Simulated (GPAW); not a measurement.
A computed O K-edge spectrum of one site in a crystal of Ba, O and V, with its zero at a photon energy of about 524.7 eV (LDA puts this hole about 4 eV below PBE, itself good to a few eV). Method: GPAW, LDA, excited-electron core hole (neutral cell) in a small cell, dipole transitions, broadening that rises with energy.

Energy from the lowest empty level; intensity scaled to a mean of 1 over the first 20 eV:

```tsv
E (eV)	intensity
-2.0	0.00
-1.0	0.01
0.0	0.74
1.0	0.80
2.0	0.77
3.0	0.89
4.0	1.40
5.0	1.34
6.0	1.59
7.0	0.71
8.0	0.26
9.0	0.47
10.0	1.12
11.0	1.64
12.0	1.65
13.0	1.36
14.0	1.27
15.0	1.07
16.0	0.86
17.0	0.82
18.0	0.73
19.0	0.54
20.0	0.40
21.0	0.39
22.0	0.44
23.0	0.47
24.0	0.50
25.0	0.54
26.0	0.60
27.0	0.68
28.0	0.79
29.0	0.90
30.0	0.99
31.0	1.04
32.0	1.07
```

**Question.** What surroundings does the absorber have?

A K edge sees empty p states; the first features are O p mixed into the empty d states of the V neighbours, and the broad ones above probably into the cations' higher empty bands. It is atom 3 of BaVO3 (Pm-3m), with 2 V at 1.99 Å (linear, site symmetry 4/mmm). Its main maxima below 24 eV lie at 0.4 eV (1.07), 1.8 eV (0.79), 4.0 eV (1.40), 5.8 eV (1.63) and 11.5 eV (1.71). A near-edge spectrum doesn't fix the structure by itself; it is matched against candidates. The hole lies in one spin channel, while the script sums the empty states of both and takes the lower zero; where the two channels are split, this blurs and shifts the curve. The unit cell's mesh shows no gap over 0.35 eV. That is right for a metallic compound; for a small-gap or correlated insulator it would be the fault of the functional or of the assumed magnetic order, and the hole would be screened too well. The starting moments shrank to 0.01 μB or less, so this is hardly a magnetic state. The holes are only 5.6 Å apart, so the shape is probably not converged with cell size; no larger cell was run here. The mesh is coarse (0.32 Å⁻¹ between points), so small maxima may be mesh ripples. The structure is a computed Materials Project entry and may be a hypothetical form.

What the underlying runs cost (GPAW, LDA, spin-polarised, BaVO3, cutoff 500 eV), all on 4 MPI ranks of Arm Neoverse V1, shared host:

| run | atoms | k-mesh | spectrum's k-mesh | empty bands | core hole | wall time |
| --- | --- | --- | --- | --- | --- | --- |
| SCF | 5 | 6×6×6 | – | – | – | 35 s |
| core-level spectrum | 10 | 4×4×4 | 5×5×5 | 88 | XCH | 5 min |

[Banner, clock and machine lines of the logs are left out without a mark of their own.]

[Logs are printed without paths, hosts, clocks, repeated set-up lines and the standing remarks that a program may print on its own settings, such as how far it seeks lower states.]

[Hosts, paths, dates, database ids (printed as entryN), source tags and the programs' standing remarks are cut or masked in the printed files.]

[Lists of maxima count a maximum above −3 eV only where it reaches 4 % of the highest in the window and stands out from its surroundings by 2 % of it (1.5 % where it reaches 55 %); shoulders and weaker maxima are passed over, and of the rest the first, up to two pre-edge ones and the few strongest are named.]

[This study's Quantum ESPRESSO runs used version 7.5.]
